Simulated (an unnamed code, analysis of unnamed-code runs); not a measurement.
# Charge state −1 of V_B in BN (F-43m), part 2 of 2

Aim: the structure, spin and electronic states of V_B in BN (F-43m) with charge −1. The model is a cell of 64 host atoms with 1 B taken out.

unnamed code; plane-wave PAW DFT, r2SCAN; relaxation and single points of a defect supercell at fixed charge in a uniform background.

So far: Set-up; Geometry, r2SCAN.

## Step 3: Single point

Level of this step: plane-wave PAW DFT, r2SCAN; single point of a charged defect supercell on the structure relaxed with r2SCAN (unnamed code).

Defect states can disperse in a cell of this size, so the energy is taken again at a 2×2×2 shifted mesh, on the relaxed structure. This run also reports how far each state near the gap is spread, and the spin density at the nuclei.

The sampling is now a 2×2×2 shifted mesh.

qm1_M2.point/input.yaml reads:

```yaml
crystal:
  checkpoint: "../qm1_M2.relax_smeared.run"
  host: checkpoint
total_charge: -1
basis:
  ecutwfc: 500
  xc_grid: 2
hamiltonian:
  xc: r2scan
kpoints:
  mp_grid: { grid: [2, 2, 2], shift: [0.5, 0.5, 0.5] }
magnetization:
  spin_polarized: true
  initial_magnetization: 2
  spin_locking: { lock_magnetization: hard }
scf:
  occupations: { method: fermi_dirac, width: 0.01 }
  max_iter: 60
output:
  forces: true
  eigenvalues: true
  charged_corrections:
    epsilon: 4.61
    static_epsilon: 6.79
    defect_position: [0.5, 0.5, 0.5]
  eigenstates: { localisation: true }
  populations: true
  efg: {}
  band_densities: [{ bands: [v1, v1] }, { bands: [c1, c1] }]
  write_density: true
  write_potential: true
  volumetric_format: npy
checkpoint:
  read: "../qm1_M2.relax_smeared.run"
  write: "../qm1_M2.point.run"
  compress: false
  write_wavefunctions: false
  write_every: 100000
```

Run with:

```
$ dft run input.yaml --threads 4 --pin off --max-ram 8478MiB --backend cpu --events-out ev --progress --plain --runs-dir out
```

Numbers of over 12 decimals in the logs are rounded to 6 here.

Log:

```text
[...]
Warning: the atoms were moved onto the symmetric positions of the space group found under crystal.symmetry.tolerance 1.0e-5 (fractional; [...]
Warning: at least one further symmetry operation maps every atom of the structure, as the run holds it, onto an atom to within 2.91e-5 (fractional), and is not used: no operation is sought that the atoms, as the run holds them, miss by more than 2.00e-5, [...]
[...]
Warning: checkpoint.read: the run can stay near the saved state's solution: 51 site(s) moved relative to the saved geometry (max |Δs| = 5.936e-6 fractional); [...]
crystal.checkpoint: the structure is that of <dir>, a `relax` run, at its step 15: its result, under r2scan at a charge of -1 e; 63 atoms read, 0 with a starting moment; crystal.structure_sha256 for this input is
[...]
Crystal: 63 atoms, lattice volume = 376.283 Å³
Basis set: ecut = 500 eV, 9627 PW (Γ), exchange–correlation on 108×108×108 points (8 copies of the dense FFT grid, shifted against one another)
Bands: 191, of which v1, the nominal top of the filled ones, is band 127 counted from 1 (126 counted from 0)
Symmetry: 2 space group operations
[...]
k-points: 2 of 8 (time reversal used)
[...]
Starting moments: Σ|m| = 2 μB on 63 of 63 sites; this step starts from the density that it was given
[...]
SCF iter  12: F=-17231.774757 eV  HF=-17231.774757 eV  |F-HF|=9.68e-9  |Δ(HF+E_count)|=   3.51e-8  Δρ=1.32e-6 (↑1.31e-6 ↓1.32e-6)  dr2=1.22e-8  dr2_τ=4.77e-10  dr2_m=1.10e-9  M=2.000 μB ∫|m|=2.338 μB  ethr=3.94e-11  ⟨swp⟩=8.8  Hψ=3764  notcnv=0
SCF 1 converged in 12 iterations: F = -17231.774757 eV  dr2 = 1.22e-8
[...]
this state was not tested for a lower state beside it, because the mixer in use, unlike msr1, does not test its closes by its own steps (another_mixer; see scf.mixing.algorithm and scf.lower_state_search)
SCF converged after 12 iterations
Magnetization: 2.0000 μB (128.0000 up, 126.0000 down)
Absolute magnetization: 2.3394 μB (∫|ρ↑−ρ↓|, with the PAW one-centre terms)
[...]
Per-site moments (μB) at R_I (Å): [(-0.000630467, 0.644192), (-0.00155226, 0.643824), (-0.00158549, 0.643015), [... 60 left out ...]
Free energy (F): -17231.774757 eV
[...]
Internal energy: -17231.774385 eV  (E = F + TS)
E sigma→0 (E₀):  -17231.774571 eV
Entropy (-TS):   -0.000371 eV (-0.006 meV/atom)
Fermi energy:    11.977358 (↑ 14.026779, ↓ 11.977358) eV
[...]
--- Forces (eV/Å), atoms counted from 1 ---
  atom   1  B      0.06674189     0.00000000     0.00000000
  atom   2  B      0.19337633    -0.01718726     0.01829409
  [... 5 atoms left out ...]
  atom   8  N      0.19119971     0.12606078    -0.12578990
  [... 10 atoms left out ...]
  atom  19  B      0.13347835     0.24781573     0.48768780
  [... 8 atoms left out ...]
  atom  28  B      0.13170087     0.48925170     0.24605626
  [... 2 atoms left out ...]
  atom  31  N      0.19119971    -0.12606078     0.12578990
  [... 12 atoms left out ...]
  atom  44  B      0.24922774    -0.33718553     0.28776416
  [... 1 atom left out ...]
  atom  46  N      0.34260514    -0.17964147    -0.17716468
  [... 4 atoms left out ...]
  atom  51  B      0.24791338    -0.28661392     0.33928315
  [... 1 atom left out ...]
  atom  53  N      0.34260514     0.17964147     0.17716468
  [... 4 atoms left out ...]
  atom  58  B      0.24791338     0.28661392    -0.33928315
  atom  59  B      0.24922774     0.33718553    -0.28776416
  [... 4 atoms left out ...]
  max |Σ_I F_I| component: 2.50e-3 eV/Å
--- PAW observables at the nuclei: V_zz in 10²¹ V/m², potentials from the cell's mean, atoms counted from 1 ---
  [... 14 lines on atoms farther from the defect left out ...]
  atom   8  N  V_zz =    +0.139243   η = 0.2514   by run symmetry: allowed
            electrostatic potential = -518.365741 V   contact ρ = 1409.278871 e/Å³   contact ρ_s (e/Å³): all electrons +0.786845, valence +1.308939
  [... 20 lines on atoms farther from the defect left out ...]
  atom  19  B  V_zz =    -0.493908   η = 0.5307   by run symmetry: allowed
[...]
atom  28  B  V_zz =    -0.494123   η = 0.5331   by run symmetry: allowed
[...]
atom  31  N  V_zz =    +0.139243   η = 0.2514   by run symmetry: allowed
[...]
atom  44  B  V_zz =    -0.728476   η = 0.2403   by run symmetry: allowed
[...]
atom  46  N  V_zz =    -1.158929   η = 0.0720   by run symmetry: allowed
[...]
atom  51  B  V_zz =    -0.728512   η = 0.2387   by run symmetry: allowed
[...]
atom  53  N  V_zz =    -1.158929   η = 0.0720   by run symmetry: allowed
[...]
atom  58  B  V_zz =    -0.728512   η = 0.2387   by run symmetry: allowed
[...]
atom  59  B  V_zz =    -0.728476   η = 0.2403   by run symmetry: allowed
[...]
--- Charged-cell corrections in eV (Makov–Payne, q = -1.000 e, ε = 4.610 of the electrons, 6.790 with the ions) ---
[...]
E_corr1          = +0.613792  (monopole, q²α_M/2εL)
  F Makov-Payne    = n/a  (the rows are of the electrons' constant alone; dft place-levels tells what screens the charge)
[...]
--- Band table (eV) ---
[...]
[... further k-points left out ...]
--- Löwdin populations: 63 sites ---
  site symbol       q [e]    m [muB]
     0      B      2.6557    -0.0019
     1      B      2.6576    -0.0043
  [... 5 atoms left out ...]
     7      N      5.3052     0.4763
  [... 10 atoms left out ...]
    18      B      2.6609    -0.0212
  [... 8 atoms left out ...]
    27      B      2.6609    -0.0212
  [... 2 atoms left out ...]
    30      N      5.3052     0.4763
  [... 12 atoms left out ...]
    43      B      2.6556    -0.0168
  [... 1 atom left out ...]
    45      N      5.3401     0.3586
  [... 4 atoms left out ...]
    50      B      2.6556    -0.0168
  [... 1 atom left out ...]
    52      N      5.3401     0.3586
  [... 4 atoms left out ...]
    57      B      2.6556    -0.0168
    58      B      2.6556    -0.0168
  [... 4 atoms left out ...]
  spilling = 0.004176 (of n_electrons = 254.000000)
--- Band densities, each state counted as filled ---
  window                                       electrons  max residual (eV)  cut levels
  bands: [v1, v1]                    1.000000 + 1.000000             4.1e-4           0
  bands: [c1, c1]                    1.000000 + 1.000000             4.2e-4           0
```

Elapsed: 58 s, on 4 threads of Arm Neoverse V1, shared host; peak memory 2.1 GiB; 3.5 min of CPU time.

Under r2SCAN at a 2×2×2 shifted mesh the largest force component on this structure is 0.78 eV/Å, so it isn't at rest in these settings.

States next to the filling edge at the first k-point, on the run's own zero (eigenstates.tsv). The participation number counts the atoms that a state is spread over, of 63; bands count from 0.

| spin | band | energy (eV) | occupation | participation | largest share on | share |
| --- | --- | --- | --- | --- | --- | --- |
| down | 120 | 9.360 | 1.00 | 42.9 | N13 | 0.04 |
| down | 121 | 9.505 | 1.00 | 44.1 | N29 | 0.04 |
| down | 122 | 10.051 | 1.00 | 12.5 | N46 | 0.17 |
| down | 123 | 10.180 | 1.00 | 44.4 | N6 | 0.04 |
| down | 124 | 10.189 | 1.00 | 43.6 | N31 | 0.04 |
| down | 125 | 11.926 | 0.99 | 3.1 | N8 | 0.56 |
| down | 126 | 12.028 | 0.01 | 5.3 | N53 | 0.30 |
| down | 127 | 12.322 | 0.00 | 4.1 | N31 | 0.48 |
| down | 128 | 17.029 | 0.00 | 58.5 | B1 | 0.03 |
| down | 129 | 17.079 | 0.00 | 57.8 | B1 | 0.03 |
| down | 130 | 17.082 | 0.00 | 58.0 | B1 | 0.03 |
| up | 122 | 9.453 | 1.00 | 44.0 | N29 | 0.04 |
| up | 123 | 10.045 | 1.00 | 40.4 | N31 | 0.06 |
| up | 124 | 10.053 | 1.00 | 41.3 | N53 | 0.04 |
| up | 125 | 10.470 | 1.00 | 3.5 | N8 | 0.52 |
| up | 126 | 11.048 | 1.00 | 7.9 | N53 | 0.25 |
| up | 127 | 11.053 | 1.00 | 7.8 | N31 | 0.32 |
| up | 128 | 17.005 | 0.00 | 58.5 | B1 | 0.03 |
| up | 129 | 17.052 | 0.00 | 57.8 | B1 | 0.03 |
| up | 130 | 17.065 | 0.00 | 58.1 | B1 | 0.03 |
| up | 131 | 18.373 | 0.00 | 56.3 | B42 | 0.03 |
| up | 132 | 18.383 | 0.00 | 57.6 | B58 | 0.03 |

Under r2SCAN at the first k-point of a 2×2×2 shifted mesh, the highest filled state is spin down, spread over 3 of 63 atoms, and the lowest empty one, 0.10 eV above it, is spin down, spread over 5 of 63 atoms.

Löwdin populations of the atoms near the centre, and their excess over far atoms of the same element, which can also hold differences between inequivalent host sites (the log counts sites from 0):

| atom | distance from the centre (Å) | electrons | excess |
| --- | --- | --- | --- |
| N53 | 1.69 | 5.340 | 0.011 |
| N46 | 1.70 | 5.340 | 0.011 |
| N8 | 1.71 | 5.305 | -0.023 |
| N31 | 1.71 | 5.305 | -0.023 |
| B51 | 2.52 | 2.656 | -0.004 |
| B59 | 2.52 | 2.656 | -0.004 |
| B44 | 2.52 | 2.656 | -0.004 |
| B58 | 2.52 | 2.656 | -0.004 |

The largest moments in the atoms' spheres: N8 0.28, N31 0.28, N53 0.20, N46 0.20, N30 0.03, N5 0.03 μB.

Contact couplings A = (2/3) μ0 ge μB gN μN ρs / (2S h), for each element's most abundant magnetic isotope:

| atom | isotope | distance from the centre (Å) | contact spin density (e/Å³) | A (MHz) |
| --- | --- | --- | --- | --- |
| N8 | 14N | 1.71 | 0.787 | 18.8 |
| N31 | 14N | 1.71 | 0.787 | 18.8 |
| N46 | 14N | 1.70 | 0.673 | 16.1 |
| N53 | 14N | 1.69 | 0.673 | 16.1 |
| B19 | 11B | 2.53 | -0.0787 | -8.4 |
| B27 | 11B | 2.54 | -0.0787 | -8.4 |
| B12 | 11B | 2.53 | -0.0787 | -8.4 |
| B28 | 11B | 2.53 | -0.0787 | -8.4 |
| B34 | 11B | 2.53 | -0.0777 | -8.3 |
| B57 | 11B | 2.54 | -0.0777 | -8.3 |

Spin density in the ac plane at fractional y = 0.500, through the centre, with atoms of B within 0.45 Å of it.

Ten even steps from '0' (-1.09 × 1e-2 e/Å³) to '9' (3.46 × 1e-2 e/Å³), each cell a mean:
```
22222222222222222222
22222222222222222222
22232222222222223322
22232122222222222322
22221111222221122222
22221001322221012222
22221015743563112222
22222149954685222222
22222247642465222222
22222234321233222222
22222235532344222222
22222249953585222222
22222128954674112222
22221002433331012222
22221101222211112222
22222112222222122222
22232222222222223322
22232222222222222222
32222222222222222222
23222222222222222222
```
Columns run along a (7.2 Å), rows up along c (7.2 Å). Atoms in or near the plane, at fractional coordinates: B at (0.00, 0.00), B at (0.25, 0.25), B at (0.00, 0.50), B at (0.25, 0.75), B at (0.50, 0.00), B at (0.75, 0.25), B at (0.75, 0.75).

Valence density in the ac plane at fractional y = 0.500, through the centre, with atoms of B within 0.45 Å of it. It is the smooth field of the valence electrons, not physical close to the nuclei.

Ten even steps from '_' (0.07 e/Å³) to '@' (0.71 e/Å³), each cell a mean:
```
##@@##--..__..==%%@@%%@@##--..__..==%%@@
%%@@%%++--::==##%%%%%%@@%%++--::==**%%%%
==++##%%****##%%##====++##%%****####**==
..::++%%@@%%@@##==::..::++@@@@%%@@##==::
__..==%%##++@@**::____..==%%##++%%**::__
__..==%%@@##@@**::____..==%%%%##@@**--..
::==**%%%%%%%%**--..__::++%%%%%%@@%%++--
**##%%**==--====::..__..========++%%%%##
%%@@##==......::..______..::....::++@@@@
++@@**::________________________..==%%%%
##@@**--..__....________....____::++%%@@
%%%%%%++--::----::____..----::::==##@@%%
==++##%%##****++--..__::==******##%%##++
..::++%%@@@@@@**--..__..==%%@@@@@@##==..
__..==####++@@**::____..==%%##++%%**::__
__::==%%@@##@@##--..__::==@@@@##@@**--..
::==**%%%%%%%%%%++--::==##@@%%##%%##++--
**##%%**====++##%%##**##%%##====++##%%##
@@@@##==::..::++@@@@@@@@##==::..::++@@@@
++@@**::____..==%%##++@@**::____..==%%##
```
Columns run along a (7.2 Å), rows up along c (7.2 Å). Atoms in or near the plane, at fractional coordinates: B at (0.00, 0.00), B at (0.25, 0.25), B at (0.00, 0.50), B at (0.25, 0.75), B at (0.50, 0.00), B at (0.75, 0.25), B at (0.75, 0.75).

Electrostatic potential energy in the ac plane at fractional y = 0.500, through the centre, with atoms of B within 0.45 Å of it. With pseudopotentials it is smooth inside the atoms' cores, unlike the true potential.

Values in eV, 11 rows by 16 columns, each cell a mean:
```
-25  -3  10  13  13  12   6 -17 -25  -3  10  13  13  12   6 -17
 10  11   9   1  -3   6  10  11  11  11   8   1  -1   7  10  11
 14  12   4 -33 -43 -13  10  14  14  13   1 -35 -43  -9  11  13
 12  11   8  -6 -13   3  13  16  16  14   8  -8 -14   3  10  12
-15   2  10  12  13  14  16  17  17  16  15  13  12  11   7  -9
-42 -11  10  14  15  16  17  17  17  17  16  15  14  12   2 -33
 -1   7  10  10  10  13  15  17  17  16  14  11  10  10   9   2
 13  12   6 -19 -28  -4  12  15  16  14   5 -22 -29  -3  10  13
 13  12   5 -26 -36  -9  10  14  14  12   3 -27 -34  -5  11  13
  5   9  10   8   7   9   9   7   5   9   9   8   8  10  10   7
-38  -9  10  13  14  12   4 -29 -38  -9  10  13  14  12   3 -29
```
Columns run along a (7.2 Å; values clipped at the 3rd and 97th percentile), rows up along c (7.2 Å). Atoms in or near the plane, at fractional coordinates: B at (0.00, 0.00), B at (0.25, 0.25), B at (0.00, 0.50), B at (0.25, 0.75), B at (0.50, 0.00), B at (0.75, 0.25), B at (0.75, 0.75).

From the caveats of place-levels on the r2SCAN run of this state at a 2×2×2 shifted mesh, each cut to its opening words:

- charge −1 (2 μB): it parts from the run at its places by a charge that spreads by about 1.4 Å along one vector (1.3 Å or more is wide), by its potential at epsilon 4.61, taken [...]
- charge −1 (2 μB): the host's ions (past the first shell or, of a walk that freed a part, those that it held) aren't shown at rest: they stand up to 0.046 Å off their sites, 1.20 [...]
- charge −1 (2 μB): flagged: stability check not made

## Step 4: What came out

| Quantity | Value |
| --- | --- |
| charge | −1 |
| total moment | 2.00 μB, locked in the input |
| energy gained in the first finished relaxation of this state as set up | 4.01 eV, from the randomly displaced start |
| largest displacement from the ideal sites | 0.15 Å |
| atoms nearest to the centre | N 1.69, N 1.70, N 1.71, N 1.71, B 2.52, B 2.52, B 2.52, B 2.52, B 2.53, B 2.53, B 2.53, B 2.53, B 2.53, B 2.54 Å |
| correction by place-levels, image charge and alignment (r2SCAN) | 0.68 eV |
| highest filled state at the first k-point | spin down, spread over 3 of 63 atoms |
| lowest empty state at the first k-point | 0.10 eV above it, spin down, spread over 5 of 63 atoms |
| largest moment in an atom's sphere | 0.28 μB on N8; 1 other comes within a tenth of that |

What this shows: At charge −1 the cell relaxes by 4.01 eV from its start (a figure that depends in part on that start) in its first finished relaxation; after the last one (r2SCAN) atoms stand up to 0.15 Å from the ideal sites; at the first k-point the highest filled state is spread over 3 of 63 atoms and the lowest empty one lies 0.10 eV above it. place-levels (r2SCAN) holds charge −1 at 2 μB, and puts (0/−1) at 1.53 eV and (−1/−2) at 2.35 eV above the valence top, with a gap of 5.00 eV. The energy fell by 4.005 eV from the randomly displaced start; against the sites as typed, N31 ends farthest off, by 0.15 Å, once the mean shift is taken out. Against a neutral run at the same places, place-levels reads the difference in charge as wide (1.37 Å where it is widest against the cell, wide from 1.25 Å); the carrier so read can be that of either run. Limits: the images are only 7.2 Å apart; r2SCAN makes the gap too small and tends to spread out bound carriers; force components of up to 0.78 eV/Å remain in a run at the final settings.

[Logs are printed without paths, hosts, clocks, repeated set-up lines and the standing remarks that a program may print on its own settings, such as how far it seeks lower states.]

[Hosts, paths, dates, database ids (printed as entryN), source tags and the programs' standing remarks are cut or masked in the printed files.]

[A defect's name tells the site on which it was built; relaxed atoms can leave that site.]

[For some hosts the program warned that the k-mesh of the response run may be too coarse for force constants and the static dielectric constant; such warnings are not shown here.]
